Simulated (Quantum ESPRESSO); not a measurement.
# Monolayer T-MoS2: surface electronic structure, part 3 of 5

Wanted: the bands by layer, the work function or ionisation potential, and valence spectra of monolayer T-MoS2.

Quantum ESPRESSO 7.5; DFT, PBE, plane waves, ultrasoft GBRV pseudopotentials, scalar-relativistic.

So far. Step 2 (The crystal that the slab is cut from): The run ends at a pressure of 7.66 GPa, with forces up to 0.98 eV/Å.

## Step 4: Self-consistent run

The self-consistent run comes first.

Input file scf.in:

```
&control
  calculation = 'scf'
  prefix = 'pes'
  outdir = './tmp'
  pseudo_dir = './pp'
  tprnfor = .true.
/
&system
  ibrav = 0
  nat = 3
  ntyp = 2
  ecutwfc = 40.0
  ecutrho = 200.0
  occupations = 'smearing'
  nbnd = 21
  smearing = 'fd'
  degauss = 0.00147
/
&electrons
  conv_thr = 3e-09
  mixing_beta = 0.3
  electron_maxstep = 120
  mixing_mode = 'local-TF'
/
ATOMIC_SPECIES
S 32.0600 s_pbe_v1.4.uspp.F.UPF
Mo 95.9500 mo_pbe_v1.uspp.F.UPF
CELL_PARAMETERS angstrom
 3.171000230 0.000000000 0.000000000
 -1.585500110 2.746165470 0.000000000
 0.000000000 0.000000000 18.057498620
ATOMIC_POSITIONS crystal
S 0.333333330 0.666666670 0.587910430
Mo 0.666666670 0.333333330 0.500000000
S 0.000000000 0.000000000 0.412089570
K_POINTS automatic
12 12 1 0 0 0
```

The run is started by

```sh
> OMP_NUM_THREADS=1 mpirun -n 8 pw.x -nk 8 -in scf.in > scf.out
```

The program printed:

```text
[banner, memory and clock lines left out]
Program PWSCF v.7.5 starts

          URL

     Message from routine setup:
     using ibrav=0 with symmetry is DISCOURAGED, use correct ibrav instead

     G-vector sticks info

     bravais-lattice index     =            0
     lattice parameter (alat)  =       5.9923  a.u.
     unit-cell volume          =    1061.1509 (a.u.)^3
     number of atoms/cell      =            3
     number of atomic types    =            2
     number of electrons       =        26.00
     number of Kohn-Sham states=           21
     kinetic-energy cutoff     =      40.0000  Ry
     charge density cutoff     =     200.0000  Ry
     scf convergence threshold =      3.0E-09
     mixing beta               =       0.3000
     number of iterations used =            8  local-TF  mixing
     Exchange-correlation= SLA  PW   PBE  PBE
                           (   1   4   3   4   0   0   0)

     celldm(1)=   5.992322  celldm(2)=   0.000000  celldm(3)=   0.000000
     celldm(4)=   0.000000  celldm(5)=   0.000000  celldm(6)=   0.000000

     crystal axes: (cart. coord. in units of alat)
               a(1) = (   1.000000   0.000000   0.000000 )
               a(2) = (  -0.500000   0.866025   0.000000 )
               a(3) = (   0.000000   0.000000   5.694575 )

     reciprocal axes: (cart. coord. in units 2 pi/alat)
               b(1) = (  1.000000  0.577351 -0.000000 )
               b(2) = (  0.000000  1.154701  0.000000 )
               b(3) = (  0.000000 -0.000000  0.175606 )

     PseudoPot. # 1 for S  read from file:
     ./pp/s_pbe_v1.4.uspp.F.UPF
     Pseudo is Ultrasoft + core correction, Zval =  6.0
     Generated by new atomic code, or converted to UPF format
     Using radial grid of  907 points,  6 beta functions with:
                l(1) =   0
                l(2) =   0
                l(3) =   1
                l(4) =   1
                l(5) =   2
                l(6) =   2
     Q(r) pseudized with  8 coefficients,  rinner =    1.300   1.300   1.300
                                                       1.300   1.300

     PseudoPot. # 2 for Mo read from file:
     ./pp/mo_pbe_v1.uspp.F.UPF
     Pseudo is Ultrasoft + core correction, Zval = 14.0
     Generated by new atomic code, or converted to UPF format
     Using radial grid of  889 points,  6 beta functions with:
                l(1) =   0
                l(2) =   0
                l(3) =   1
                l(4) =   1
                l(5) =   2
                l(6) =   2
     Q(r) pseudized with  6 coefficients,  rinner =    1.000   1.000   1.000
                                                       1.000   1.000

     atomic species   valence    mass     pseudopotential
     S                 6.00    32.06000     S ( 1.00)
     Mo               14.00    95.95000     Mo( 1.00)

     12 Sym. Ops., with inversion, found ( 6 have fractional translation)

   Cartesian axes

     site n.     atom                  positions (alat units)
         1        S      tau(   1) = (  -0.0000000   0.5773500   3.3479000  )
         2        Mo     tau(   2) = (   0.5000000   0.2886750   2.8472875  )
         3        S      tau(   3) = (   0.0000000   0.0000000   2.3466750  )

     number of k points=    19  Fermi-Dirac smearing, width (Ry)=  0.0015
                       cart. coord. in units 2pi/alat
        k(    1) = (   0.0000000   0.0000000   0.0000000), wk =   0.0138889
        k(    2) = (   0.0000000   0.0962251   0.0000000), wk =   0.0833333
        k(    3) = (   0.0000000   0.1924502   0.0000000), wk =   0.0833333
        k(    4) = (   0.0000000   0.2886753   0.0000000), wk =   0.0833333
        k(    5) = (   0.0000000   0.3849004   0.0000000), wk =   0.0833333
        k(    6) = (   0.0000000   0.4811254   0.0000000), wk =   0.0833333
        k(    7) = (   0.0000000  -0.5773505   0.0000000), wk =   0.0416667
        k(    8) = (   0.0833333   0.1443376   0.0000000), wk =   0.0833333
        k(    9) = (   0.0833333   0.2405627   0.0000000), wk =   0.1666667
        k(   10) = (   0.0833333   0.3367878   0.0000000), wk =   0.1666667
        k(   11) = (   0.0833333   0.4330129   0.0000000), wk =   0.1666667
        k(   12) = (   0.0833333   0.5292380   0.0000000), wk =   0.1666667
        k(   13) = (   0.1666667   0.2886753   0.0000000), wk =   0.0833333
        k(   14) = (   0.1666667   0.3849004   0.0000000), wk =   0.1666667
        k(   15) = (   0.1666667   0.4811254   0.0000000), wk =   0.1666667
        k(   16) = (   0.1666667   0.5773505   0.0000000), wk =   0.0833333
        k(   17) = (   0.2500000   0.4330129   0.0000000), wk =   0.0833333
        k(   18) = (   0.2500000   0.5292380   0.0000000), wk =   0.1666667
        k(   19) = (   0.3333333   0.5773505   0.0000000), wk =   0.0277778

     Dense  grid:    50859 G-vectors     FFT dimensions: (  27,  27, 160)

     Smooth grid:    36101 G-vectors     FFT dimensions: (  27,  27, 144)

     Initial potential from superposition of free atoms

     starting charge      25.9989, renormalised to      26.0000

     negative rho (up, down):  2.397E-03 0.000E+00
     Starting wfcs are   21 randomized atomic wfcs

     per-process dynamical memory:    51.3 Mb

     Self-consistent Calculation

     iteration #  1     ecut=    40.00 Ry     beta= 0.30
     Davidson diagonalization with overlap
     ethr =  1.00E-02,  avg # of iterations =  7.3

     Threshold (ethr) on eigenvalues was too large:
     Diagonalizing with lowered threshold

     Davidson diagonalization with overlap
     ethr =  3.38E-04,  avg # of iterations =  3.8

     negative rho (up, down):  1.383E-03 0.000E+00

     total energy              =    -187.68870690 Ry
     estimated scf accuracy    <       0.10056803 Ry

     iteration #  2     ecut=    40.00 Ry     beta= 0.30
     Davidson diagonalization with overlap
     ethr =  3.87E-04,  avg # of iterations =  1.0

     negative rho (up, down):  1.411E-04 0.000E+00

     total energy              =    -187.65855253 Ry
     estimated scf accuracy    <       0.07285210 Ry

     iteration #  3     ecut=    40.00 Ry     beta= 0.30
     Davidson diagonalization with overlap
     ethr =  2.80E-04,  avg # of iterations =  3.7

     negative rho (up, down):  1.380E-04 0.000E+00

     total energy              =    -187.66992163 Ry
     estimated scf accuracy    <       0.01062232 Ry

     iteration #  4     ecut=    40.00 Ry     beta= 0.30
     Davidson diagonalization with overlap
     ethr =  4.09E-05,  avg # of iterations =  4.5

     negative rho (up, down):  6.417E-05 0.000E+00

     total energy              =    -187.67000212 Ry
     estimated scf accuracy    <       0.00680840 Ry

     iteration #  5     ecut=    40.00 Ry     beta= 0.30
     Davidson diagonalization with overlap
     ethr =  2.62E-05,  avg # of iterations =  4.4

     negative rho (up, down):  3.964E-05 0.000E+00

     total energy              =    -187.66947832 Ry
     estimated scf accuracy    <       0.00241784 Ry

     iteration #  6     ecut=    40.00 Ry     beta= 0.30
     Davidson diagonalization with overlap
     ethr =  9.30E-06,  avg # of iterations =  6.5

     negative rho (up, down):  4.512E-05 0.000E+00

     total energy              =    -187.66941785 Ry
     estimated scf accuracy    <       0.00115585 Ry

     iteration #  7     ecut=    40.00 Ry     beta= 0.30
     Davidson diagonalization with overlap
     ethr =  4.45E-06,  avg # of iterations =  3.2

     negative rho (up, down):  2.213E-03 0.000E+00

     total energy              =    -187.66928085 Ry
     estimated scf accuracy    <       0.00073257 Ry

     iteration #  8     ecut=    40.00 Ry     beta= 0.30
     Davidson diagonalization with overlap
     ethr =  2.82E-06,  avg # of iterations =  8.0

     negative rho (up, down):  2.214E-03 0.000E+00

     total energy              =    -187.66936184 Ry
     estimated scf accuracy    <       0.00018517 Ry

     iteration #  9     ecut=    40.00 Ry     beta= 0.30
     Davidson diagonalization with overlap
     ethr =  7.12E-07,  avg # of iterations =  1.7

     negative rho (up, down):  3.075E-03 0.000E+00

     total energy              =    -187.66946923 Ry
     estimated scf accuracy    <       0.00009134 Ry

     iteration # 10     ecut=    40.00 Ry     beta= 0.30
     Davidson diagonalization with overlap
     ethr =  3.51E-07,  avg # of iterations =  5.6

     negative rho (up, down):  2.452E-03 0.000E+00

     total energy              =    -187.66947956 Ry
     estimated scf accuracy    <       0.00000832 Ry

     iteration # 11     ecut=    40.00 Ry     beta= 0.30
     Davidson diagonalization with overlap
     ethr =  3.20E-08,  avg # of iterations =  3.2

     negative rho (up, down):  2.490E-03 0.000E+00

     total energy              =    -187.66948039 Ry
     estimated scf accuracy    <       0.00000179 Ry

     iteration # 12     ecut=    40.00 Ry     beta= 0.30
     Davidson diagonalization with overlap
     ethr =  6.89E-09,  avg # of iterations =  1.9

     negative rho (up, down):  2.467E-03 0.000E+00

     total energy              =    -187.66948069 Ry
     estimated scf accuracy    <       0.00000019 Ry

     iteration # 13     ecut=    40.00 Ry     beta= 0.30
     Davidson diagonalization with overlap
     ethr =  7.12E-10,  avg # of iterations =  4.0

     negative rho (up, down):  2.462E-03 0.000E+00

     total energy              =    -187.66948075 Ry
     estimated scf accuracy    <       0.00000002 Ry

     iteration # 14     ecut=    40.00 Ry     beta= 0.30
     Davidson diagonalization with overlap
     ethr =  8.08E-11,  avg # of iterations =  2.5

     negative rho (up, down):  2.463E-03 0.000E+00

     End of self-consistent calculation

          k = 0.0000 0.0000 0.0000 (  4449 PWs)   bands (ev):

   -61.3612 -35.4027 -35.3240 -35.3239 -14.4203 -13.2794  -5.9434  -3.3699
    -3.3699  -2.5506  -0.5101  -0.4415  -0.4415   0.2742   0.2742   3.6729
     3.6729   4.5956   4.9199   5.6308   6.5662

          k = 0.0000 0.0962 0.0000 (  4469 PWs)   bands (ev):

   -61.3586 -35.3976 -35.3500 -35.3299 -14.3107 -13.2431  -5.8019  -3.8180
    -3.3079  -2.2000  -1.1090  -0.8326  -0.5180   0.4988   0.6451   3.3135
     3.6158   4.7416   5.0761   5.7969   6.8906

          k = 0.0000 0.1925 0.0000 (  4517 PWs)   bands (ev):

   -61.3515 -35.4208 -35.3835 -35.3461 -13.9984 -13.1398  -5.4147  -4.4198
    -3.1860  -2.4987  -1.7534  -1.2989  -0.6476   0.7510   1.0631   2.8400
     3.5518   5.1577   5.5217   6.2246   7.4818

          k = 0.0000 0.2887 0.0000 (  4520 PWs)   bands (ev):

   -61.3418 -35.5161 -35.3682 -35.3643 -13.5411 -12.9779  -5.1284  -4.5769
    -3.8389  -3.1780  -1.8758  -1.4641  -1.0134   1.0210   1.2701   3.0069
     3.6086   5.8243   6.2096   6.8515   7.8133

          k = 0.0000 0.3849 0.0000 (  4510 PWs)   bands (ev):

   -61.3320 -35.6100 -35.3902 -35.3450 -13.1043 -12.7078  -5.3975  -4.9449
    -4.0773  -3.3356  -2.3589  -1.3572  -1.3383   1.3827   1.4606   3.6905
     3.7308   6.6766   6.7586   6.9077   7.5469

          k = 0.0000 0.4811 0.0000 (  4530 PWs)   bands (ev):

   -61.3248 -35.6779 -35.4062 -35.3309 -12.9036 -12.2996  -6.1501  -5.0262
    -4.0588  -3.5003  -2.5337  -1.5608  -1.1759   1.5142   1.9961   3.8224
     4.3986   5.9147   6.6162   7.6844   7.9973

          k = 0.0000-0.5774 0.0000 (  4544 PWs)   bands (ev):

   -61.3222 -35.7026 -35.4121 -35.3257 -12.8508 -12.0984  -6.4998  -4.7897
    -4.4193  -3.5645  -2.3803  -1.6681  -1.1156   1.5874   2.2825   3.8534
     4.7382   5.4287   6.6223   7.4711   8.8263

          k = 0.0833 0.1443 0.0000 (  4514 PWs)   bands (ev):

   -61.3538 -35.3970 -35.3881 -35.3423 -14.0994 -13.1736  -5.5319  -4.2743
    -3.2416  -2.0546  -1.8387  -1.3018  -0.4916   0.8011   0.8107   3.0624
     3.4143   5.0212   5.3779   6.0891   7.3136

          k = 0.0833 0.2406 0.0000 (  4513 PWs)   bands (ev):

[...]
3.3746   5.5605   5.9509   6.6096   7.9352

          k = 0.0833 0.3368 0.0000 (  4524 PWs)   bands (ev):

[...]
3.7859   6.3413   6.7183   7.3170   7.5300

          k = 0.0833 0.4330 0.0000 (  4533 PWs)   bands (ev):

[...]
4.2910   6.6611   6.9540   7.4075   8.0566

          k = 0.0833 0.5292 0.0000 (  4547 PWs)   bands (ev):

[...]
4.6358   5.9669   6.8246   8.0502   8.4999

          k = 0.1667 0.2887 0.0000 (  4516 PWs)   bands (ev):

[...]
3.7635   6.2149   6.6199   7.2133   8.1785

          k = 0.1667 0.3849 0.0000 (  4528 PWs)   bands (ev):

[...]
4.2902   7.0600   7.3390   7.5948   7.9694

          k = 0.1667 0.4811 0.0000 (  4562 PWs)   bands (ev):

[...]
4.5461   7.0342   7.2224   8.1461   8.7144

          k = 0.1667 0.5774 0.0000 (  4574 PWs)   bands (ev):

   -61.3199 -35.6706 -35.4727 -35.3213 -12.6485 -12.1338  -6.1041  -4.9743
    -4.1563  -3.6819  -3.1786  -2.5093  -0.2096   1.4746   1.9869   3.0950
     4.5446   6.6768   7.2076   8.9530   9.1116

          k = 0.2500 0.4330 0.0000 (  4558 PWs)   bands (ev):

   -61.3222 -35.6311 -35.4862 -35.3258 -12.5728 -12.4441  -5.4921  -5.0762
    -3.8953  -3.7778  -3.5321  -2.5955   0.4383   0.5555   2.1426   2.6687
     4.5231   7.4182   7.7660   7.9071   8.5690

          k = 0.2500 0.5292 0.0000 (  4578 PWs)   bands (ev):

   -61.3186 -35.6343 -35.5254 -35.3188 -12.4656 -12.2225  -5.6391  -5.1118
    -4.2757  -3.7717  -3.4664  -2.8814   0.3900   1.0661   1.7984   3.0655
     4.3089   7.2163   7.7572   8.5912   9.5953

          k = 0.3333 0.5774 0.0000 (  4590 PWs)   bands (ev):

   -61.3173 -35.5878 -35.5878 -35.3163 -12.2867 -12.2867  -5.1771  -5.1771
    -4.9686  -3.4388  -3.4388  -3.3003   0.9351   0.9351   1.3271   3.6921
     3.6921   7.0929   8.7088   8.7088   9.1297

     the Fermi energy is     0.4648 ev

!    total energy              =    -187.66948074 Ry
     estimated scf accuracy    <          2.4E-09 Ry
     smearing contrib. (-TS)   =      -0.00018774 Ry
     internal energy E=F+TS    =    -187.66929300 Ry

     The total energy is F=E-TS. E is the sum of the following terms:
     one-electron contribution =    -957.68111215 Ry
     hartree contribution      =     479.76869123 Ry
     xc contribution           =     -36.25105378 Ry
     ewald contribution        =     326.49418169 Ry

     convergence has been achieved in  14 iterations

     negative rho (up, down):  2.463E-03 0.000E+00

     Forces acting on atoms (cartesian axes, Ry/au):

     atom    1 type  1   force =    -0.00000000    0.00000000    0.00434622
     atom    2 type  2   force =     0.00000000    0.00000000    0.00000000
     atom    3 type  1   force =     0.00000000   -0.00000000   -0.00434622

     Total force =     0.006146     Total SCF correction =     0.000098

     XML data file, charge density, pseudopotentials, collected wavefunctions

                                        0.00s GPU  (     228 calls)
```

Run time: 12 s. Hardware: 8 MPI ranks of Arm Neoverse V2, shared host.

This step gave:

```
free energy : -2553.3734 eV
```

## Step 5: Planar potential and vacuum level

pp.x writes the bare plus Hartree potential and average.x takes its planar mean, whose flat part in the vacuum is the vacuum level.

Input file pp.in:

```
&inputpp
  prefix = 'pes'
  outdir = './tmp'
  filplot = 'v.dat'
  plot_num = 11
/
```

Input file average.in:

```
1
v.dat
1.0
400
3
3.779
```

The run is started by

```sh
> OMP_NUM_THREADS=1 pp.x -in pp.in > pp.out
> OMP_NUM_THREADS=1 average.x < average.in > average.out
```

The program printed:

```text
[banner, memory and clock lines left out]
Program POST-PROC v.7.5 starts

          URL

     ./tmp/pes.save/

     IMPORTANT: XC functional enforced from input :
     Exchange-correlation= PBE
                           (   1   4   3   4   0   0   0)
     Any further DFT definition will be discarded
     Please, verify this is what you really want

     G-vector sticks info

     negative rho (up, down):  2.463E-03 0.000E+00

     Calling punch_plot, plot_num =  11
     Writing data to file  v.dat
     Message from routine chdens:
     namelist plot not found or invalid, exiting
```

The job ended after 1.7 s (1 MPI rank).

This step gave:

- work function, upper face: 5.092 eV
- work function, lower face: 5.092 eV

From the Fermi level. The planar mean, electrostatic potential by z:

z (Å), planar mean, electrostatic potential (eV) and a bar from the least value:
```
      0.0        5.1 ##############################
      0.5        5.1 ##############################
      1.0        5.1 ##############################
      1.5        5.1 ##############################
      2.0        5.1 ##############################
      2.5        5.1 ##############################
      3.0        5.1 ##############################
      3.5        5.1 ##############################
      4.0        5.1 ##############################
      4.5        5.1 ##############################
      5.0        5.1 ##############################
      5.5        5.0 ##############################
      6.0        4.5 ##############################
      6.5        2.4 ############################
      7.0       -6.6 ####################
      7.5      -14.1 #############
      8.0       -7.1 ###################
      8.5      -13.3 #############
      9.0      -28.3 
      9.5      -15.4 ############
     10.0       -6.5 ####################
     10.5      -13.8 #############
     11.0       -8.1 ##################
     11.5        1.9 ###########################
     12.0        4.4 #############################
     12.5        5.0 ##############################
     13.0        5.1 ##############################
     13.5        5.1 ##############################
     14.0        5.1 ##############################
     14.5        5.1 ##############################
     15.0        5.1 ##############################
     15.5        5.1 ##############################
     16.0        5.1 ##############################
     16.5        5.1 ##############################
     17.0        5.1 ##############################
     17.5        5.1 ##############################
     18.0        5.1 ##############################
```

[end of part 3 of 5]

[Logs are printed without paths, hosts, clocks, repeated set-up lines and the standing remarks that a program may print on its own settings, such as how far it seeks lower states.]

[Hosts, paths, dates, database ids (printed as entryN), source tags and the programs' standing remarks are cut or masked in the printed files.]

[Maps of the electrostatic potential energy from the unnamed code leave out the sawtooth potential of an applied field or a dipole correction, so their vacuum need not be flat; work functions include it.]
